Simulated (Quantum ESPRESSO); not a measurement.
The system is MgS (Niningerite), space group Fm-3m.

Symmetry: Fm-3m, No. 225, cubic system. The conventional cell has a = 5.180 Å, b = 5.180 Å, c = 5.180 Å, α = 90.00°, β = 90.00°, γ = 90.00°. Nearest to Mg lie 6 S at 2.59 Å. S has 6 Mg at 2.59 Å nearest. Farther neighbours and most contacts between anions are not listed.

```xyz
2
Lattice="-2.5899 0.0000 2.5899 0.0000 2.5899 2.5899 -2.5899 2.5899 0.0000" Properties=species:S:1:pos:R:3 pbc="T T T"
Mg    0.0000    0.0000    0.0000
S    -2.5899    2.5899    2.5899
```

Level of theory: DFT PBEsol, scalar-relativistic, plane waves, GBRV ultrasoft pseudopotentials, in Quantum ESPRESSO 7.5. Run with cutoff 55 Ry, 8×8×8 k-mesh, fixed occupations, response threshold 1.00e-18, field response on, q point (0, 0, 0).

Q: Give the Born charge (rows field, columns displacement), before the sum rule at this level of theory.

Neutrality makes the Born charges add up to zero, which they do to 0.01 e. The most electronegative element, S, alone carries negative charge. Mean Born charge (rows field, columns displacement), before the sum rule: Mg1 2.31, S2 -2.32 e.

Born charge (rows field, columns displacement), before the sum rule (e), principal values of the symmetric part by kind of site:

| atom | atoms with these values | low | middle | high | mean |
| --- | --- | --- | --- | --- | --- |
| Mg1 | 1 | 2.31 | 2.31 | 2.31 | 2.31 |
| S2 | 1 | -2.32 | -2.32 | -2.32 | -2.32 |

In full for Mg1:

```
2.31 0.00 0.00
0.00 2.31 0.00
0.00 0.00 2.31
```

Wall times in the study that this comes from, which may hold more runs than are used here (PBEsol, MgS, 2 atoms, k-mesh 8×8×8, cutoff 55 Ry), all on 4 MPI ranks of Arm Neoverse V2, shared host:

| program | run | wall time |
| --- | --- | --- |
| Quantum ESPRESSO's pw.x | SCF | 6 s |
| Quantum ESPRESSO's ph.x | phonons by linear response | 91 s |

Each time is that of one step. Some steps read the files of earlier runs, which need not all be listed here.

[Host names and launcher messages were left out of these logs when they were recorded.]

[Logs are printed without paths, hosts, clocks, repeated set-up lines and the standing remarks that a program may print on its own settings, such as how far it seeks lower states.]

[Hosts, paths, dates, database ids (printed as entryN), source tags and the programs' standing remarks are cut or masked in the printed files.]
